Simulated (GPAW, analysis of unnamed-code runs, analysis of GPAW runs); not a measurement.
## Charge-transition level of the V on the Ga site in GaAs (PBE) (GPAW)

Subject: V on the Ga site in GaAs. Wanted: its charge-transition level, in one set-up (PBE, LCAO dzp, h 0.18, 32-site cell, PBE lattice, k: the single point 1/4 1/4 1/4 then 2x2x2 shifted, dielectric constants 10.9 and 12.9 (handbook)). The model is a cell of 32 host atoms with 1 Ga taken out and 1 V put in. The level is the Fermi energy at which two charge states have equal formation energy, after a correction for the images of the charge. An atomic-orbital basis is far cheaper than plane waves.

**The experiment.** (0/-1) level below the conduction-band bottom: 0.21 eV at 0 K, by Hall effect (extrapolated to 0 K) (quoted in “Transition Metal Impurities in Semiconductors”, 1967, J. W. Allen and G. L. Pearson, quoting earlier work (1964)). The calculation is set beside it at the end.

Calculated with GPAW 26.7.0; GPAW LCAO dzp PAW DFT, PBE; relaxation of all atoms of a defect supercell.

Report form: the programs' logs are mostly left out.

### Step 1. The structure

The cell holds 32 atoms: 15 Ga, 1 V and 16 As. Cell: a = 9.988 Å, b = 9.988 Å, c = 9.988 Å, α = 109.5°, β = 109.5°, γ = 109.5°. It derives from GaAs (space group F-43m). Nearest the centre at fractional (0.250, 0.500, 0.250): V7 at 0.05 Å, As23 at 2.47 Å, As22 at 2.47 Å, As19 at 2.49 Å, As28 at 2.50 Å, Ga12 at 4.03 Å, Ga1 at 4.03 Å, Ga4 at 4.06 Å.

The host's primitive cell comes from a first run (GPAW LCAO dzp PAW DFT, PBE; relaxation of cell and atoms of a defect-free cell): vectors of 4.078, 4.078 and 4.078 Å. That is 23.97 Å³ an atom, 6.1 % over the diffraction cell's volume. The supercell is built on it.

### Step 2. Relaxation, charge 0

Every later number rests on the structure around the defect, so the atoms are relaxed at the host's lattice first.

run.py

```python
import numpy as np
from ase.io import read, write
from ase.parallel import parprint, world
from gpaw import GPAW
from ase.optimize import BFGS

atoms = read('POSCAR')
magmoms = np.zeros(len(atoms))
magmoms[[6]] = 2 / 1
atoms.set_initial_magnetic_moments(magmoms)
calc = GPAW(mode='lcao',
            h=0.18,
            basis='dzp',
            xc='PBE',
            kpts=[[0.25, 0.25, 0.25]],
            occupations={'name': 'fermi-dirac', 'width': 0.01, 'fixmagmom': True},
            nbands=78,
            convergence={'density': 1e-05, 'forces': 0.001},
            maxiter=150,
            symmetry='off',
            txt='gpaw.txt')
atoms.calc = calc
opt = BFGS(atoms, trajectory='relax.traj', logfile='-')
done = opt.run(fmax=0.02, steps=80)
parprint('Converged:', done)
energy = atoms.get_potential_energy()
forces = atoms.get_forces()
parprint(f'Energy: {energy:.6f} eV, largest force {np.linalg.norm(forces, axis=1).max():.4f} eV/A')
calc.write('gs.gpw')
write('final.xyz', atoms)
parprint('Moments:', atoms.get_magnetic_moments().round(3))
for s in range(calc.get_number_of_spins()):
    parprint('Levels (eV), spin', s, calc.get_eigenvalues(kpt=0, spin=s)[-16:].round(3))
```

POSCAR

```
Ga V  Ga As
 1.0000000000000000
    -5.7666910817914703    5.7666910817914712   -5.7666910817914774
     5.7666910817914729    5.7666910817914792    5.7666910817914951
     5.7666910817914765   -5.7666910817914800   -5.7666910817914951
 Ga  V   Ga  As 
   6   1   9  16
Direct
  0.0003022630122998  0.0054379507939296  0.0023049840931999
  0.0014405145784797  0.2537400182481309  0.7477809644270261
  0.0051561688667092  0.5010366733358084  0.5043496886442822
  0.0049161716543616  0.7526227853234785  0.2555000389025287
  0.2500780239878698  0.0053474236119949  0.7518911167980536
  0.2440834092055847  0.2476863801197189  0.4960937110668298
  0.2535889140441381  0.5060909626559820  0.2534783626672977
  0.2472952508735149  0.7532778056054427 -0.0008698665128792
  0.5057113357153140  0.0009336600339646  0.5023858809314307
  0.5007911002439284  0.2460283489539681  0.2461669869659917
  0.5056714663136592  0.5020376418558444  0.0043159073320925
  0.4961212591737924  0.7488847508660058  0.7445372280268914
  0.7553805620213413  0.0008046643048973  0.2536736686518694
  0.7475707309321624  0.2535058097838755  0.0015069374855259
  0.7561127649884207  0.5033207370006841  0.7534384039432046
  0.7513302819555381  0.7552363494591253  0.4998855853590979
 -0.0039547716163488 -0.0007831167967308  0.7447649579292391
  0.0027848691399130  0.2470056504088595  0.4982619109946338
 -0.0017206317909574  0.4942299267108266  0.2487907615531892
 -0.0023095319014981  0.7532825977802599  0.0023245397034528
  0.2450570798964740 -0.0051487412156276  0.4950871192784437
  0.2539137040275654  0.2554197469572151  0.2551577257076308
  0.2519640001978902  0.5050121007657650  0.0051627047601787
  0.2521459298929515  0.7481605169703304  0.7463009365351805
  0.5059672956631596  0.0040423695807150  0.2539054732777182
  0.5036082776331516  0.2504873038856676  0.0052171980084373
  0.4952336534243469  0.4984686769125746  0.7448563228435010
  0.4973105750654878  0.7498654487908261  0.5034101481117733
  0.7462509823205987  0.0002774165962426  0.0022446746810938
  0.7446502137920236  0.2482392969065016  0.7499180829883485
  0.7485835096817390  0.4941401142097797  0.4972127565638895
  0.7464567369371037  0.7439393431112167  0.2462177284663689
```

Launch:

```sh
$ OMP_NUM_THREADS=1 mpirun -n 4 gpaw python run.py > stdout
```

Run time: 20 min. Hardware: 4 MPI ranks of Arm Neoverse V2, shared host; peak memory 2.9 GiB; 79 min of CPU time.

The steps of the relaxation:

```csv
step,energy less that of the first step (eV)
0,0.0000
1,-0.1606
2,-0.3916
3,-0.3977
4,-0.4097
5,-0.4133
6,-0.4158
7,-0.4177
8,-0.4198
9,-0.4210
10,-0.4216
11,-0.4223
12,-0.4233
13,-0.4241
14,-0.4245
15,-0.4247
16,-0.4248
```

The atoms that moved most (Å):

```csv
atom,dx,dy,dz,length
As19,0.012,0.059,-0.004,0.060
As32,0.043,0.037,-0.007,0.057
As31,0.049,0.026,0.007,0.056
As28,-0.048,0.020,0.022,0.056
Ga3,0.000,-0.008,0.055,0.056
Ga11,0.003,-0.016,0.053,0.055
Ga10,0.054,-0.005,0.003,0.055
As21,0.032,0.030,-0.031,0.054
```

The relaxed structure:

```xyz
32
Lattice="-5.7667 5.7667 -5.7667 5.7667 5.7667 5.7667 5.7667 -5.7667 -5.7667" Properties=species:S:1:pos:R:3 pbc="T T T"
Ga    0.0041    0.0036   -0.0061
Ga    5.7700   -2.8746   -2.8818
Ga    5.7676    0.0025    0.0068
Ga    5.7691    2.8803    2.8818
Ga    2.8857   -2.8803   -5.7663
Ga    2.8798    0.0036   -2.8842
V     2.8864    2.8896   -0.0015
Ga    2.8836    5.7745    2.8843
Ga    0.0066    0.0043   -5.7768
Ga    0.0041    2.8820   -2.8855
Ga    0.0066    5.7697    0.0071
Ga    5.7728    2.8920   -2.8840
Ga   -2.8797    2.8855   -5.7680
Ga   -2.8716    5.7663   -2.8817
Ga    2.8912    2.8865   -5.7670
Ga    2.8931    5.7697   -2.8848
As    4.3279   -4.3190   -4.3276
As    4.3241   -1.4387   -1.4398
As    4.3057    1.4643    1.4215
As    4.3271    4.3269    4.3242
As    1.4438   -1.4414   -4.3285
As    1.4647    1.4661   -1.4230
As    1.4671    4.3095    1.4256
As    7.2109    1.4467   -1.4374
As   -1.4385    1.4452   -4.3303
As   -1.4365    4.3238   -1.4374
As    4.3279    1.4466   -4.3245
As    4.3108    4.3086   -1.4243
As   -4.3175    4.3273   -4.3284
As    1.4510    1.4481   -7.2094
As    1.4489    4.3253   -4.3271
As    1.4473    7.2113   -1.4409
```

Neighbours of V7 at the end:

```csv
atom,distance (Å)
As28,2.463
As23,2.463
As22,2.463
As19,2.464
Ga11,4.073
Ga16,4.075
Ga4,4.077
Ga10,4.077
Ga3,4.079
Ga9,4.079
Ga1,4.079
Ga6,4.079
Ga12,4.079
Ga2,4.080
Ga8,4.081
Ga14,4.085
```

Read from the output:

```yaml
total_moment: 2.000 μB
```

First to last step the energy falls by 0.425 eV; the largest move, 0.06 Å, is that of As19. Judged within 0.08 Å, the space group went from P1 to I-43m.

### Step 3. Single point, charge 0

The relaxed structure is kept, and the final numbers are taken at the final level and k-points.

This step: GPAW LCAO dzp PAW DFT, PBE; single point of a defect supercell.

run.py

```python
import numpy as np
from ase.io import read, write
from ase.parallel import parprint, world
from gpaw import GPAW

atoms = read('POSCAR')
magmoms = np.zeros(len(atoms))
magmoms[[6]] = 2 / 1
atoms.set_initial_magnetic_moments(magmoms)
calc = GPAW(mode='lcao',
            h=0.18,
            basis='dzp',
            xc='PBE',
            kpts={'size': (2, 2, 2), 'gamma': False},
            occupations={'name': 'fermi-dirac', 'width': 0.01, 'fixmagmom': True},
            nbands=78,
            convergence={'density': 1e-05, 'bands': 75},
            maxiter=150,
            symmetry={'point_group': False},
            txt='gpaw.txt')
atoms.calc = calc
energy = atoms.get_potential_energy()
forces = atoms.get_forces()
parprint(f'Energy: {energy:.6f} eV, largest force {np.linalg.norm(forces, axis=1).max():.4f} eV/A')
calc.write('gs.gpw')
write('final.xyz', atoms)
parprint('Moments:', atoms.get_magnetic_moments().round(3))
for s in range(calc.get_number_of_spins()):
    parprint('Levels (eV), spin', s, calc.get_eigenvalues(kpt=0, spin=s)[-16:].round(3))
field = calc.get_electrostatic_potential()
if world.rank == 0:
    np.save('potential.npy', field)
field = calc.get_pseudo_density()
if world.rank == 0:
    np.save('density.npy', field)
field = calc.get_pseudo_density(spin=0) - calc.get_pseudo_density(spin=1)
if world.rank == 0:
    np.save('spin.npy', field)
```

POSCAR

```
Ga V  Ga As
 1.0000000000000000
    -5.7666910817914703    5.7666910817914712   -5.7666910817914774
     5.7666910817914729    5.7666910817914792    5.7666910817914951
     5.7666910817914765   -5.7666910817914800   -5.7666910817914951
 Ga  V   Ga  As 
   6   1   9  16
Direct
  0.0008376111935754  0.0006616281236301  0.0008801529209751
  0.0006274308695710  0.2510496209119376  0.7501574366726970
 -0.0003735235630707  0.5002904697131346  0.4994885306228645
 -0.0001267260530573  0.7499476343817757  0.2503474652142307
[... 1 atom line left out ...]
  0.2503864797889325  0.2500048770693163  0.4997635011349841
  0.2506704840778349  0.5008055449890372  0.2503963285911656
[... 2 atom lines left out ...]
  0.5000691981066099  0.2502348928584728  0.2505366699044972
  0.4996484811017303  0.5008344315719383 -0.0000397732420106
[... 7 atom lines left out ...]
  0.0037074632049408  0.5002867682837191  0.2500754678109096
[... 2 atom lines left out ...]
  0.2504985041701312  0.2541082293495721  0.2503778214440878
  0.2500466852738109  0.5008598820422200  0.0035953139687802
[... 4 atom lines left out ...]
  0.4970696469333876  0.7473496384448501  0.4972599336999985
[... 3 atom lines left out ...]
  0.7501896795997713  0.7507392408568327  0.2504236172039539
```

Elapsed: 3.6 min, on 4 MPI ranks; peak memory 3.9 GiB.

This step gave:

```yaml
total_moment: 2.000 μB
```

### Step 4. Relaxation, charge −1

run.py

```python
import numpy as np
from ase.io import read, write
from ase.parallel import parprint, world
from gpaw import GPAW
from ase.optimize import BFGS

atoms = read('POSCAR')
magmoms = np.zeros(len(atoms))
magmoms[[6]] = 3 / 1
atoms.set_initial_magnetic_moments(magmoms)
calc = GPAW(mode='lcao',
            h=0.18,
            basis='dzp',
            xc='PBE',
            kpts=[[0.25, 0.25, 0.25]],
            charge=-1,
            occupations={'name': 'fermi-dirac', 'width': 0.01, 'fixmagmom': True},
            nbands=79,
            convergence={'density': 1e-05, 'forces': 0.001},
            maxiter=150,
            symmetry='off',
            txt='gpaw.txt')
atoms.calc = calc
opt = BFGS(atoms, trajectory='relax.traj', logfile='-')
done = opt.run(fmax=0.02, steps=80)
parprint('Converged:', done)
energy = atoms.get_potential_energy()
forces = atoms.get_forces()
parprint(f'Energy: {energy:.6f} eV, largest force {np.linalg.norm(forces, axis=1).max():.4f} eV/A')
calc.write('gs.gpw')
write('final.xyz', atoms)
parprint('Moments:', atoms.get_magnetic_moments().round(3))
for s in range(calc.get_number_of_spins()):
    parprint('Levels (eV), spin', s, calc.get_eigenvalues(kpt=0, spin=s)[-16:].round(3))
```

POSCAR

```
Ga V  Ga As
 1.0000000000000000
    -5.7666910817914703    5.7666910817914712   -5.7666910817914774
     5.7666910817914729    5.7666910817914792    5.7666910817914951
     5.7666910817914765   -5.7666910817914800   -5.7666910817914951
 Ga  V   Ga  As 
   6   1   9  16
Direct
  0.0003022630122998  0.0054379507939296  0.0023049840931999
  0.0014405145784797  0.2537400182481309  0.7477809644270261
  0.0051561688667092  0.5010366733358084  0.5043496886442822
  0.0049161716543616  0.7526227853234785  0.2555000389025287
[... 1 atom line left out ...]
  0.2440834092055847  0.2476863801197189  0.4960937110668298
  0.2535889140441381  0.5060909626559820  0.2534783626672977
[... 1 atom line left out ...]
  0.5057113357153140  0.0009336600339646  0.5023858809314307
[... 2 atom lines left out ...]
  0.4961212591737924  0.7488847508660058  0.7445372280268914
[... 3 atom lines left out ...]
  0.7513302819555381  0.7552363494591253  0.4998855853590979
[... 2 atom lines left out ...]
 -0.0017206317909574  0.4942299267108266  0.2487907615531892
[... 2 atom lines left out ...]
  0.2539137040275654  0.2554197469572151  0.2551577257076308
  0.2519640001978902  0.5050121007657650  0.0051627047601787
[... 4 atom lines left out ...]
  0.4973105750654878  0.7498654487908261  0.5034101481117733
[... 3 atom lines left out ...]
  0.7464567369371037  0.7439393431112167  0.2462177284663689
```

The job ended after 33 min (4 MPI ranks; peak memory 2.9 GiB).

Relaxation path (22 of 25):

```csv
step,energy less that of the first step (eV)
0,0.0000
1,-0.1522
2,-0.3893
3,-0.3976
5,-0.4311
6,-0.4392
7,-0.4458
8,-0.4541
9,-0.4589
10,-0.4619
11,-0.4646
13,-0.4701
14,-0.4712
15,-0.4716
16,-0.4721
17,-0.4725
18,-0.4729
19,-0.4733
21,-0.4742
22,-0.4744
23,-0.4745
24,-0.4746
```

The atoms that moved most (Å):

```csv
atom,dx,dy,dz,length
V7,-0.117,0.065,0.067,0.150
As23,-0.090,0.029,0.101,0.139
As19,-0.017,0.095,-0.056,0.112
Ga12,0.045,0.020,-0.081,0.095
Ga10,0.084,-0.041,0.008,0.094
As28,-0.051,-0.058,0.007,0.078
Ga16,0.023,-0.069,-0.021,0.076
Ga3,-0.007,0.006,0.075,0.075
```

Final coordinates:

```xyz
32
Lattice="-5.7667 5.7667 -5.7667 5.7667 5.7667 5.7667 5.7667 -5.7667 -5.7667" Properties=species:S:1:pos:R:3 pbc="T T T"
Ga    0.0474    0.0303   -0.0407
Ga    5.7399   -2.8792   -2.8410
Ga    5.7594    0.0172    0.0254
Ga    5.7550    2.8491    2.8618
Ga    2.8917   -2.8813   -5.7721
Ga    2.8674   -0.0118   -2.9078
V     2.7994    2.9843    0.0609
Ga    2.8836    5.7907    2.9204
Ga   -0.0210   -0.0426   -5.8062
Ga    0.0335    2.8467   -2.8808
Ga    0.0020    5.7680    0.0130
Ga    5.7948    2.9060   -2.9173
Ga   -2.8780    2.8824   -5.7731
Ga   -2.8407    5.7907   -2.9071
Ga    2.8875    2.8848   -5.7698
Ga    2.9273    5.7366   -2.8820
As    4.3406   -4.3251   -4.3346
As    4.3106   -1.4207   -1.4271
As    4.2767    1.5003    1.3683
As    4.3422    4.3243    4.3285
As    1.4293   -1.4619   -4.3428
As    1.5385    1.4768   -1.4317
As    1.3974    4.3646    1.5302
As    7.1988    1.4608   -1.4310
As   -1.4371    1.4301   -4.3347
As   -1.4246    4.3177   -1.4519
As    4.3267    1.4472   -4.3297
As    4.3068    4.2313   -1.4397
As   -4.2942    4.3501   -4.3481
As    1.4467    1.4307   -7.2058
As    1.4505    4.3208   -4.3258
As    1.4562    7.1946   -1.4496
```

Neighbours of V7 at the end:

```csv
atom,distance (Å)
As23,2.456
As28,2.466
As22,2.468
As19,2.469
Ga11,3.947
Ga8,4.007
Ga9,4.025
Ga2,4.025
Ga16,4.031
Ga1,4.039
Ga10,4.040
Ga4,4.074
Ga14,4.076
```

Numbers from this step:

```yaml
total_moment: 3.000 μB
```

From the first step to the last the energy fell by 0.475 eV, and the largest move was 0.15 Å (V7). Judged within 0.08 Å, the space group went from P1 to Cm.

### Step 5. Single point, charge −1

This step: GPAW LCAO dzp PAW DFT, PBE; single point of a defect supercell.

run.py

```python
import numpy as np
from ase.io import read, write
from ase.parallel import parprint, world
from gpaw import GPAW

atoms = read('POSCAR')
magmoms = np.zeros(len(atoms))
magmoms[[6]] = 3 / 1
atoms.set_initial_magnetic_moments(magmoms)
calc = GPAW(mode='lcao',
            h=0.18,
            basis='dzp',
            xc='PBE',
            kpts={'size': (2, 2, 2), 'gamma': False},
            charge=-1,
            occupations={'name': 'fermi-dirac', 'width': 0.01, 'fixmagmom': True},
            nbands=79,
            convergence={'density': 1e-05, 'bands': 76},
            maxiter=150,
            symmetry={'point_group': False},
            txt='gpaw.txt')
atoms.calc = calc
energy = atoms.get_potential_energy()
forces = atoms.get_forces()
parprint(f'Energy: {energy:.6f} eV, largest force {np.linalg.norm(forces, axis=1).max():.4f} eV/A')
calc.write('gs.gpw')
write('final.xyz', atoms)
parprint('Moments:', atoms.get_magnetic_moments().round(3))
for s in range(calc.get_number_of_spins()):
    parprint('Levels (eV), spin', s, calc.get_eigenvalues(kpt=0, spin=s)[-16:].round(3))
field = calc.get_electrostatic_potential()
if world.rank == 0:
    np.save('potential.npy', field)
field = calc.get_pseudo_density()
if world.rank == 0:
    np.save('density.npy', field)
field = calc.get_pseudo_density(spin=0) - calc.get_pseudo_density(spin=1)
if world.rank == 0:
    np.save('spin.npy', field)
```

POSCAR

```
Ga V  Ga As
 1.0000000000000000
    -5.7666910817914703    5.7666910817914712   -5.7666910817914774
     5.7666910817914729    5.7666910817914792    5.7666910817914951
     5.7666910817914765   -5.7666910817914800   -5.7666910817914951
 Ga  V   Ga  As 
   6   1   9  16
Direct
  0.0061591143857434  0.0067400237759789  0.0076403823917532
 -0.0033096544845737  0.2480351686457345  0.7440097413137517
 -0.0007125082550325  0.5008598759728817  0.4971609722692739
 -0.0010967849517666  0.7460208929144722  0.2508569835772443
[... 2 atom lines left out ...]
  0.2534761918521056  0.5014756979320658  0.2374445415194022
[... 1 atom line left out ...]
  0.4997293836493742 -0.0055185728780382  0.5016030708031933
  0.4966010853333853  0.2497281551195245  0.2526907154088978
[... 3 atom lines left out ...]
  0.7541365478604735  0.2557753587074036  0.0057524487664588
[... 1 atom line left out ...]
  0.7472723775002845  0.7511997978664473  0.5036925142689710
[... 2 atom lines left out ...]
  0.0114481830331534  0.5008944729362302  0.2521763545808380
[... 2 atom lines left out ...]
  0.2521767066024685  0.2614446419300180  0.2575312113890170
  0.2457564173109368  0.4995895486922799 -0.0115144272613555
[... 4 atom lines left out ...]
  0.4917030026028599  0.7402980408435151  0.4982507176554700
[... 3 atom lines left out ...]
  0.7494899074179836  0.7500643737719130  0.2519405148278999
```

Elapsed: 3.9 min, on 4 MPI ranks; peak memory 4.2 GiB; 16 min of CPU time.

Read from the output:

- total moment: 3.000 μB

### Step 6. Charge-transition levels

Analysis of the runs above: levels from GPAW LCAO dzp PAW DFT, PBE energies with an image-charge correction aligned at atomic sites (own code after Kumagai and Oba).

It gives:

* gap: 0.1219 eV

### Step 7. Outcome

| Item | Value |
| --- | --- |
| static dielectric constant used | 12.9 |
| band gap of the host | 0.12 eV |
| (0/-1) level below the conduction-band bottom | -0.93 eV |

In words: (0/-1) level below the conduction-band bottom: computed -0.93 eV, measured 0.21 eV; 1.14 eV shallower than the measurement. The computed level lies at or beyond a band edge, so this set-up gives no level clear of the bands. The level is counted in a gap of 0.12 eV, and the correction is screened by a dielectric constant of 12.9 from a handbook. Levels hang on the band edges, which semilocal functionals place too close together. The total moment is locked at the high-spin value, which doesn't force the spin onto the d shell; spin-orbit coupling, which lowers the gap of these hosts' heavier members, is left out. Limits: the total moment of each charge state is locked at an assumed value.

[Logs are printed without paths, hosts, clocks, repeated set-up lines and the standing remarks that a program may print on its own settings, such as how far it seeks lower states.]

[Hosts, paths, dates, database ids (printed as entryN), source tags and the programs' standing remarks are cut or masked in the printed files.]

[For some hosts the program warned that the k-mesh of the response run may be too coarse for force constants and the static dielectric constant; such warnings are not shown here.]
